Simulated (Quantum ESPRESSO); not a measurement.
**Collinear magnetic orders of PRu with Quantum ESPRESSO**

It takes space group Pnma (No. 62, orthorhombic). The conventional cell has a = 5.533 Å, b = 3.185 Å, c = 6.131 Å, α = 90.00°, β = 90.00°, γ = 90.00°. P has 6 Ru at 2.33 to 2.55 Å nearest. Ru has 6 P at 2.33 to 2.55 Å nearest. Farther neighbours are not listed.

```xyz
8
Lattice="5.5334 0.0000 0.0000 0.0000 3.1849 0.0000 0.0000 0.0000 6.1313" Properties=species:S:1:pos:R:3 pbc="T T T"
P     3.8164    0.7962    0.4038
P     1.7169    2.3887    5.7275
P     1.0497    0.7962    2.6619
P     4.4836    2.3887    3.4694
Ru    2.6896    0.7962    4.3356
Ru    2.8438    2.3887    1.7957
Ru    5.4562    0.7962    4.8613
Ru    0.0771    2.3887    1.2699
```

```yaml
method: PBEsol; plane waves with GBRV 1.5 PBEsol potentials, no spin-orbit coupling, projections on orthogonalised atomic orbitals (and 2 further levels or steps)
program: Quantum ESPRESSO 7.5
settings_of_one_run: GBRV 1.5 PBEsol, potential files Ru: ru_pbesol_v1.2.uspp.F.UPF, P: p_pbesol_v1.5.uspp.F.UPF, cutoff 544.23 eV, 6×8×4 k-mesh, 62 bands, fermi-dirac occupations, smearing width 0.1 eV, collinear spin, SCF threshold 1.60e-8, starting moments 0 0 0 0 1.5 1.5 1.5 1.5 μB
cost: 5 runs, 14 min in all on 4 MPI ranks of Arm Neoverse V1, shared host (the runs of this entry)
lowest_state_found: non-magnetic (from ferro ++++, antiferro +-+- and antiferro +--+)
largest_site_moment: 0 μB
```

The lowest state carries no moment, and no start kept one. This is the lowest of 3 collinear or spinless starts, no proof of the ground state.

[Logs and program files are shortened in this print: banners, set-up blocks, solver, clock and traceback lines can be left out without a mark of their own.]

[Logs are printed without paths, hosts, clocks, repeated set-up lines and the standing remarks that a program may print on its own settings, such as how far it seeks lower states.]

[Hosts, paths, dates, database ids (printed as entryN), source tags and the programs' standing remarks are cut or masked in the printed files.]

[Where a cell is said to come from a database of computed structures, the database is the Materials Project.]
